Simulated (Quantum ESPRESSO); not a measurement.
# Grüneisen parameters and expansion of LiCl (Fm-3m), part 3 of 9

Wanted: mode Grüneisen parameters of LiCl and a free-energy fit over volumes.

Measurements to reproduce:
- volume expansion coefficient 131.4 1e-6/K and heat capacity C_P per formula unit 48.1 J/mol/K near room temperature (given in “High-Throughput Prediction of Finite-Temperature Properties using the Quasi-Harmonic Approximation”, 2016, arXiv:1603.06924)
- volume expansion coefficient 131.1 1e-6/K near room temperature (given in “Descriptors for thermal expansion in solids”, 2017, arXiv:1701.03966)

Quantum ESPRESSO 7.5; DFT PBE+D3(BJ), scalar-relativistic, plane waves, GBRV ultrasoft pseudopotentials.

So far. Step 2 (A first coarse run): The start is under -1.8 GPa at this level and looks like an insulator or semiconductor on this mesh. Step 3 (Finding the static equilibrium): After the last step pw.x solved the final cell once more on a basis chosen for it, which moves the energy without moving the atoms.

The database entry behind the starting cell differs from later determinations by our own check (0.1 to 0.3 % short, probably kX units), so it need not match the best structure at ambient conditions.

## (4) Self-consistent run

A tight ground state at this cell gives the energy of this member; its pressure is the stress at this cutoff, which can carry an offset from the finite basis.

Input file scf.in:

```
&CONTROL
  calculation = 'scf'
  prefix      = 'x'
  outdir      = './tmp'
  pseudo_dir  = './pseudo'
  tprnfor     = .true.
  tstress     = .true.
/
&SYSTEM
  ibrav           = 0
  nat             = 2
  ntyp            = 2
  ecutwfc         = 45.0
  ecutrho         = 270.0
  occupations     = 'fixed'
  nbnd            = 7
  vdw_corr        = 'grimme-d3'
  dftd3_version   = 4
  dftd3_threebody = .false.
/
&ELECTRONS
  conv_thr         = 1.0d-12
  mixing_beta      = 0.7
  electron_maxstep = 100
/
ATOMIC_SPECIES
 Li      6.9400  Li.upf
 Cl     35.4500  Cl.upf
CELL_PARAMETERS angstrom
     0.000000000    2.517336054    2.517336054
     2.517336054    0.000000000    2.517336054
     2.517336054    2.517336054    0.000000000
ATOMIC_POSITIONS crystal
 Li     0.000000000   0.000000000   0.000000000
 Cl     0.500000000   0.500000000   0.500000000
K_POINTS automatic
 8 8 8 0 0 0
```

The run is started by

```console
$ OMP_NUM_THREADS=1 mpirun -n 4 pw.x -nk 4 -in scf.in > scf.out
```

The log of the run:

```text
[banner, memory and clock lines left out]
Program PWSCF v.7.5

     Message from routine setup:
     using ibrav=0 with symmetry is DISCOURAGED, use correct ibrav instead

     G-vector sticks info

     bravais-lattice index     =            0
     lattice parameter (alat)  =       6.7275  a.u.
     unit-cell volume          =     215.3031 (a.u.)^3
     number of atoms/cell      =            2
     number of atomic types    =            2
     number of electrons       =        10.00
     number of Kohn-Sham states=            7
     kinetic-energy cutoff     =      45.0000  Ry
     charge density cutoff     =     270.0000  Ry
     scf convergence threshold =      1.0E-12
     mixing beta               =       0.7000
     number of iterations used =            8  plain     mixing
     Exchange-correlation=  SLA  PW   PBX  PBC
                           (   1   4   3   4   0   0   0)

     celldm(1)=   6.727521  celldm(2)=   0.000000  celldm(3)=   0.000000
     celldm(4)=   0.000000  celldm(5)=   0.000000  celldm(6)=   0.000000

     crystal axes: (cart. coord. in units of alat)
               a(1) = (   0.000000   0.707107   0.707107 )
               a(2) = (   0.707107   0.000000   0.707107 )
               a(3) = (   0.707107   0.707107   0.000000 )

     reciprocal axes: (cart. coord. in units 2 pi/alat)
               b(1) = ( -0.707107  0.707107  0.707107 )
               b(2) = (  0.707107 -0.707107  0.707107 )
               b(3) = (  0.707107  0.707107 -0.707107 )

     PseudoPot. # 1 for Li read from file:
     ./pseudo/Li.upf
     Pseudo is Ultrasoft, Zval =  3.0
     Using radial grid of  751 points,  5 beta functions with:
                l(1) =   0
                l(2) =   0
                l(3) =   0
                l(4) =   1
                l(5) =   1
     Q(r) pseudized with 10 coefficients,  rinner =    1.150   1.150   1.150

     PseudoPot. # 2 for Cl read from file:
     ./pseudo/Cl.upf
     Pseudo is Ultrasoft + core correction, Zval =  7.0
     Using radial grid of  909 points,  6 beta functions with:
                l(1) =   0
                l(2) =   0
                l(3) =   1
                l(4) =   1
                l(5) =   2
                l(6) =   2
     Q(r) pseudized with  8 coefficients,  rinner =    1.300   1.300   1.300
                                                       1.300   1.300

     atomic species   valence    mass     pseudopotential
     Li                3.00     6.94000     Li( 1.00)
     Cl                7.00    35.45000     Cl( 1.00)

     48 Sym. Ops., with inversion, found

   Cartesian axes

     site n.     atom                  positions (alat units)
         1        Li     tau(   1) = (   0.0000000   0.0000000   0.0000000  )
         2        Cl     tau(   2) = (   0.7071068   0.7071068   0.7071068  )

     DFT-D3 Dispersion Correction (no 3-body):
       Reference C6 values for interpolation:

         atom   Coordination number   C6
         Li         0.000          2326.89
         Li         0.987           170.64
         Cl         0.000           184.69
         Cl         0.997           180.80

       Values used:

         atom   Coordination number  R0_AB[au]  C6      C8
         Li         7.649            3.303    170.64  12899.87
         Cl         5.824            2.933    180.80   7543.49

         Molecular C6 ( Ry / a.u.^6 ) =       660.25

     number of k points=    29
                       cart. coord. in units 2pi/alat
        k(    1) = (   0.0000000   0.0000000   0.0000000), wk =   0.0039062
        k(    2) = (   0.0883883   0.0883883  -0.0883883), wk =   0.0312500
        k(    3) = (   0.1767767   0.1767767  -0.1767767), wk =   0.0312500
        k(    4) = (   0.2651650   0.2651650  -0.2651650), wk =   0.0312500
        k(    5) = (  -0.3535534  -0.3535534   0.3535534), wk =   0.0156250
        k(    6) = (   0.1767767   0.0000000   0.0000000), wk =   0.0234375
        k(    7) = (   0.2651650   0.0883883  -0.0883883), wk =   0.0937500
        k(    8) = (   0.3535534   0.1767767  -0.1767767), wk =   0.0937500
        k(    9) = (  -0.2651650  -0.4419417   0.4419417), wk =   0.0937500
        k(   10) = (  -0.1767767  -0.3535534   0.3535534), wk =   0.0937500
        k(   11) = (  -0.0883883  -0.2651650   0.2651650), wk =   0.0937500
        k(   12) = (   0.0000000  -0.1767767   0.1767767), wk =   0.0468750
        k(   13) = (   0.3535534   0.0000000   0.0000000), wk =   0.0234375
        k(   14) = (   0.4419417   0.0883883  -0.0883883), wk =   0.0937500
        k(   15) = (  -0.1767767  -0.5303301   0.5303301), wk =   0.0937500
        k(   16) = (  -0.0883883  -0.4419417   0.4419417), wk =   0.0937500
[...]
k(   22) = (   0.3535534   0.1767767   0.0000000), wk =   0.0937500
        k(   23) = (  -0.2651650  -0.4419417   0.6187184), wk =   0.1875000
        k(   24) = (  -0.1767767  -0.3535534   0.5303301), wk =   0.0937500
        k(   25) = (  -0.1767767  -0.5303301   0.7071068), wk =   0.0937500
        k(   26) = (  -0.0883883  -0.4419417   0.6187184), wk =   0.1875000
        k(   27) = (   0.0000000  -0.3535534   0.5303301), wk =   0.0937500
        k(   28) = (  -0.7071068   0.1767767  -0.0000000), wk =   0.0468750
        k(   29) = (  -0.7071068   0.3535534   0.0000000), wk =   0.0234375

     Dense  grid:    16265 G-vectors     FFT dimensions: (  36,  36,  36)

     Smooth grid:     8801 G-vectors     FFT dimensions: (  30,  30,  30)

     Initial potential from superposition of free atoms

     starting charge       9.5492, renormalised to      10.0000

     negative rho (up, down):  1.584E-02 0.000E+00
     Starting wfcs are    9 randomized atomic wfcs

     per-process dynamical memory:    22.8 Mb

     Self-consistent Calculation

     iteration #  1     ecut=    45.00 Ry     beta= 0.70
     Davidson diagonalization with overlap
     ethr =  1.00E-02,  avg # of iterations =  4.1

     Threshold (ethr) on eigenvalues was too large:
     Diagonalizing with lowered threshold

     Davidson diagonalization with overlap
     ethr =  1.60E-04,  avg # of iterations =  4.4

     negative rho (up, down):  1.486E-02 0.000E+00

     total energy              =     -48.06435011 Ry
     estimated scf accuracy    <       0.01702371 Ry

     iteration #  2     ecut=    45.00 Ry     beta= 0.70
     Davidson diagonalization with overlap
     ethr =  1.70E-04,  avg # of iterations =  2.0

     negative rho (up, down):  1.460E-02 0.000E+00

     total energy              =     -48.06507968 Ry
     estimated scf accuracy    <       0.00081319 Ry

     iteration #  3     ecut=    45.00 Ry     beta= 0.70
     Davidson diagonalization with overlap
     c_bands:  1 eigenvalues not converged
     ethr =  8.13E-06,  avg # of iterations =  7.7

     negative rho (up, down):  1.461E-02 0.000E+00

     total energy              =     -48.06535771 Ry
     estimated scf accuracy    <       0.00001317 Ry

     iteration #  4     ecut=    45.00 Ry     beta= 0.70
     Davidson diagonalization with overlap
     c_bands:  1 eigenvalues not converged
     ethr =  1.32E-07,  avg # of iterations =  7.7

     negative rho (up, down):  1.458E-02 0.000E+00

     total energy              =     -48.06538236 Ry
     estimated scf accuracy    <       0.00000095 Ry

     iteration #  5     ecut=    45.00 Ry     beta= 0.70
     Davidson diagonalization with overlap
     ethr =  9.54E-09,  avg # of iterations =  4.4

     negative rho (up, down):  1.457E-02 0.000E+00

     total energy              =     -48.06538301 Ry
     estimated scf accuracy    <       0.00000007 Ry

     iteration #  6     ecut=    45.00 Ry     beta= 0.70
     Davidson diagonalization with overlap
     ethr =  7.31E-10,  avg # of iterations =  3.8

     negative rho (up, down):  1.457E-02 0.000E+00

     total energy              =     -48.06538306 Ry
     estimated scf accuracy    <       0.00000001 Ry

     iteration #  7     ecut=    45.00 Ry     beta= 0.70
     Davidson diagonalization with overlap
     ethr =  1.43E-10,  avg # of iterations =  2.5

     negative rho (up, down):  1.457E-02 0.000E+00

     total energy              =     -48.06538306 Ry
     estimated scf accuracy    <          3.7E-10 Ry

     iteration #  8     ecut=    45.00 Ry     beta= 0.70
     Davidson diagonalization with overlap
     ethr =  3.72E-12,  avg # of iterations =  5.9

     negative rho (up, down):  1.456E-02 0.000E+00

     total energy              =     -48.06538307 Ry
     estimated scf accuracy    <          1.6E-11 Ry

     iteration #  9     ecut=    45.00 Ry     beta= 0.70
     Davidson diagonalization with overlap
     ethr =  1.58E-13,  avg # of iterations =  4.6

     negative rho (up, down):  1.456E-02 0.000E+00

     End of self-consistent calculation

          k = 0.0000 0.0000 0.0000 (  1067 PWs)   bands (ev):

   -41.2178 -11.4342   2.1683   2.1683   2.1683   8.8304  14.0017

          k = 0.0884 0.0884-0.0884 (  1091 PWs)   bands (ev):

   -41.2173 -11.3495   1.6013   2.1230   2.1230   9.2919  13.2975

          k = 0.1768 0.1768-0.1768 (  1089 PWs)   bands (ev):

   -41.2160 -11.1324   0.4631   2.0198   2.0198   9.5896  12.8475

          k = 0.2652 0.2652-0.2652 (  1101 PWs)   bands (ev):

   -41.2147 -10.8943  -0.5047   1.9248   1.9248   9.1860  11.9397

          k =-0.3536-0.3536 0.3536 (  1104 PWs)   bands (ev):

   -41.2141 -10.7882  -0.8777   1.8875   1.8875   8.9687  11.6246

          k = 0.1768 0.0000 0.0000 (  1102 PWs)   bands (ev):

   -41.2171 -11.3202   1.6652   1.9665   1.9665   9.5606  13.6906

          k = 0.2652 0.0884-0.0884 (  1101 PWs)   bands (ev):

   -41.2161 -11.1439   0.7790   1.7897   1.8627  10.2078  12.4038

          k = 0.3536 0.1768-0.1768 (  1094 PWs)   bands (ev):

   -41.2148 -10.9063  -0.2025   1.6617   1.6949   9.9751  11.7196

          k =-0.2652-0.4419 0.4419 (  1101 PWs)   bands (ev):

   -41.2140 -10.7494  -0.7445   1.4454   1.7293   9.6247  11.5292

          k =-0.1768-0.3536 0.3536 (  1107 PWs)   bands (ev):

   -41.2142 -10.7864  -0.6130   1.3422   1.8733   9.6686  11.8483

          k =-0.0884-0.2652 0.2652 (  1096 PWs)   bands (ev):

   -41.2152 -10.9889   0.1214   1.4237   2.0508  10.0187  12.3786

          k = 0.0000-0.1768 0.1768 (  1107 PWs)   bands (ev):

   -41.2165 -11.2191   1.0511   1.7306   2.1581   9.8560  12.6456

          k = 0.3536 0.0000 0.0000 (  1094 PWs)   bands (ev):

   -41.2154 -11.0178   0.5444   1.5189   1.5189  11.0481  11.9875

          k = 0.4419 0.0884-0.0884 (  1091 PWs)   bands (ev):

   -41.2144 -10.8150  -0.1230   1.2142   1.3589  10.7746  11.4564

          k =-0.1768-0.5303 0.5303 (  1096 PWs)   bands (ev):

   -41.2136 -10.6517  -0.5326   0.7512   1.3837  10.3714  11.8776

          k =-0.0884-0.4419 0.4419 (  1104 PWs)   bands (ev):

   -41.2135 -10.6385  -0.4401   0.3966   1.5823  10.2980  12.3180

          k = 0.0000-0.3536 0.3536 (  1097 PWs)   bands (ev):

[...]
k = 0.5303-0.0000 0.0000 (  1094 PWs)   bands (ev):

[...]
k =-0.0884-0.6187 0.6187 (  1098 PWs)   bands (ev):

[...]
k = 0.0000-0.5303 0.5303 (  1121 PWs)   bands (ev):

[...]
k =-0.7071 0.0000 0.0000 (  1106 PWs)   bands (ev):

[...]
k = 0.3536 0.1768 0.0000 (  1090 PWs)   bands (ev):

   -41.2150 -10.9529   0.2408   1.2167   1.7994  10.8956  11.8498

          k =-0.2652-0.4419 0.6187 (  1095 PWs)   bands (ev):

   -41.2140 -10.7462  -0.3377   0.8394   1.6288  10.6874  11.5629

          k =-0.1768-0.3536 0.5303 (  1108 PWs)   bands (ev):

   -41.2136 -10.6552  -0.5945   0.7363   1.5322  10.4749  11.5144

          k =-0.1768-0.5303 0.7071 (  1084 PWs)   bands (ev):

   -41.2136 -10.6482  -0.4590   0.7638   1.2260  10.8649  11.3043

          k =-0.0884-0.4419 0.6187 (  1099 PWs)   bands (ev):

   -41.2132 -10.5544  -0.4557   0.2618   1.1836  10.8794  12.1595

          k = 0.0000-0.3536 0.5303 (  1100 PWs)   bands (ev):

   -41.2133 -10.5973  -0.2002   0.0476   1.3712  10.9925  12.1675

          k =-0.7071 0.1768-0.0000 (  1106 PWs)   bands (ev):

   -41.2130 -10.5079  -0.7618   0.5904   0.9868  10.6145  11.0596

          k =-0.7071 0.3536 0.0000 (  1084 PWs)   bands (ev):

   -41.2130 -10.5133  -0.1538  -0.1538   1.0127  11.8606  12.4150

     highest occupied, lowest unoccupied level (ev):     2.1683    8.8304

!    total energy              =     -48.06538307 Ry
     estimated scf accuracy    <          8.3E-13 Ry

     The total energy is the sum of the following terms:
     one-electron contribution =      -9.68821804 Ry
     hartree contribution      =       7.38013893 Ry
     xc contribution           =     -12.96147023 Ry
     ewald contribution        =     -32.76075479 Ry
     DFT-D3 Dispersion         =      -0.03507892 Ry

     convergence has been achieved in   9 iterations

     negative rho (up, down):  1.456E-02 0.000E+00

     Forces acting on atoms (cartesian axes, Ry/au):

     atom    1 type  1   force =    -0.00000000    0.00000000    0.00000000
     atom    2 type  2   force =     0.00000000   -0.00000000   -0.00000000

     Total force =     0.000000     Total SCF correction =     0.000000

     Computing stress (Cartesian axis) and pressure

     negative rho (up, down):  1.456E-02 0.000E+00
          total   stress  (Ry/bohr**3)                   (kbar)     P=        0.03
   0.00000022  -0.00000000   0.00000000            0.03       -0.00        0.00
  -0.00000000   0.00000022  -0.00000000           -0.00        0.03       -0.00
   0.00000000  -0.00000000   0.00000022            0.00       -0.00        0.03

     XML data file, charge density, pseudopotentials, collected wavefunctions
```

Wall time 3.1 s (4 MPI ranks of Arm Neoverse V1, shared host); 12 s of CPU time.

On a basis chosen for the relaxed cell the pressure is 0.0030 GPa, small enough for phonons.

## (5) Ph1.000 field d3hess

Input file d3hess.in:

```
&INPUT
  prefix = 'x'
  outdir = './tmp'
  step   = 0.001
/
```

The run is started by

```console
$ d3hess.x -in d3hess.in > d3hess.out
```

The log of the run:

```text
[banner, memory and clock lines left out]
Program d3hess v.7.5

     ./tmp/x.save/

     IMPORTANT: XC functional enforced from input :
     Exchange-correlation= PBE
                           (   1   4   3   4   0   0   0)
     Any further DFT definition will be discarded
     Please, verify this is what you really want

     G-vector sticks info

     negative rho (up, down):  1.456E-02 0.000E+00

     Differentiation step:           0.001000000000
     DFT-D3 version:    4
     DFT-D3 threebody: F
     Using a general (and memory consuming) algorithm for any q

 |G(force)| =   8.6116300805738968E-003  supercell gradient
 |G(force)| =   2.1980756544000503E-008  supercell gradient for atoms in the unit cell
 |G(force)| =   2.1980756544000503E-008  unit cell gradient

     Number of images for CN:    8   8   8

     Number of images for VdW:   18  18  18

     DFT-D3 dispersion forces in the unit cell:
     atom    1 type  1   force =    -0.00000001   -0.00000001   -0.00000001
     atom    2 type  2   force =     0.00000001    0.00000001    0.00000001

     Number of cells replicated along each semiaxis:   18  18  18

     Number of cells used for Hessian allocations:   18  18  18
     Number of cells in the supercell (Hessian):     50653
     Number of atoms in the supercell (Hessian):    101306
     Hessian allocation dimensions:   1823508

     Three body terms in DFT-D3 disabled for Hessian calculation
     Displacement step:    1   1  -1

 |G(force)| =   8.5363972547537539E-003  supercell gradient
 |G(force)| =   8.5913614713937244E-008  supercell gradient for atoms in the unit cell
 |G(force)| =   8.5913614713937244E-008  unit cell gradient
     Displacement step:    1   1   1

 |G(force)| =   8.5363666121309103E-003  supercell gradient
 |G(force)| =   5.6628462846111479E-008  supercell gradient for atoms in the unit cell
 |G(force)| =   5.6628462846111479E-008  unit cell gradient
 |H(unit cell)| =   1.2788851884919337E-007
     Displacement step:    1   2  -1

 |G(force)| =   8.5363972547537435E-003  supercell gradient
 |G(force)| =   8.5913614712223313E-008  supercell gradient for atoms in the unit cell
 |G(force)| =   8.5913614712223313E-008  unit cell gradient
     Displacement step:    1   2   1

 |G(force)| =   8.5363666121309970E-003  supercell gradient
 |G(force)| =   5.6628462846500684E-008  supercell gradient for atoms in the unit cell
 |G(force)| =   5.6628462846500684E-008  unit cell gradient
 |H(unit cell)| =   1.2788851885018091E-007
     Displacement step:    1   3  -1

 |G(force)| =   8.5363972547537713E-003  supercell gradient
 |G(force)| =   8.5913614711922471E-008  supercell gradient for atoms in the unit cell
 |G(force)| =   8.5913614711922471E-008  unit cell gradient
     Displacement step:    1   3   1

 |G(force)| =   8.5363666121307056E-003  supercell gradient
 |G(force)| =   5.6628462845930366E-008  supercell gradient for atoms in the unit cell
 |G(force)| =   5.6628462845930366E-008  unit cell gradient
 |H(unit cell)| =   1.2788851885000001E-007
     Displacement step:    2   1  -1

 |G(force)| =   8.6115572574808601E-003  supercell gradient
 |G(force)| =   6.7604191685097538E-008  supercell gradient for atoms in the unit cell
 |G(force)| =   6.7604191685097538E-008  unit cell gradient
     Displacement step:    2   1   1

 |G(force)| =   8.6119276336319855E-003  supercell gradient
 |G(force)| =   8.2235519929920466E-008  supercell gradient for atoms in the unit cell
 |G(force)| =   8.2235519929920466E-008  unit cell gradient
 |H(unit cell)| =   1.3518615290744172E-007
     Displacement step:    2   2  -1

 |G(force)| =   8.6115572574808324E-003  supercell gradient
 |G(force)| =   6.7604191684789853E-008  supercell gradient for atoms in the unit cell
 |G(force)| =   6.7604191684789853E-008  unit cell gradient
     Displacement step:    2   2   1

 |G(force)| =   8.6119276336320306E-003  supercell gradient
 |G(force)| =   8.2235519928630210E-008  supercell gradient for atoms in the unit cell
 |G(force)| =   8.2235519928630210E-008  unit cell gradient
 |H(unit cell)| =   1.3518615291005056E-007
     Displacement step:    2   3  -1

 |G(force)| =   8.6115572574807647E-003  supercell gradient
 |G(force)| =   6.7604191686000793E-008  supercell gradient for atoms in the unit cell
 |G(force)| =   6.7604191686000793E-008  unit cell gradient
     Displacement step:    2   3   1

 |G(force)| =   8.6119276336316282E-003  supercell gradient
 |G(force)| =   8.2235519934424061E-008  supercell gradient for atoms in the unit cell
 |G(force)| =   8.2235519934424061E-008  unit cell gradient
 |H(unit cell)| =   1.3518615291010826E-007

     Writing Hessian on file: ./tmp/x.hess
```

Wall time 1.9 s (1 thread).

(Part 3 of 9 ends here.)

[Logs are printed without paths, hosts, clocks, repeated set-up lines and the standing remarks that a program may print on its own settings, such as how far it seeks lower states.]

[Hosts, paths, dates, database ids (printed as entryN), source tags and the programs' standing remarks are cut or masked in the printed files.]

[A step with changed settings may run another functional than the one named; its input shows which.]

[Of the runs on displaced cells, only some may be shown.]
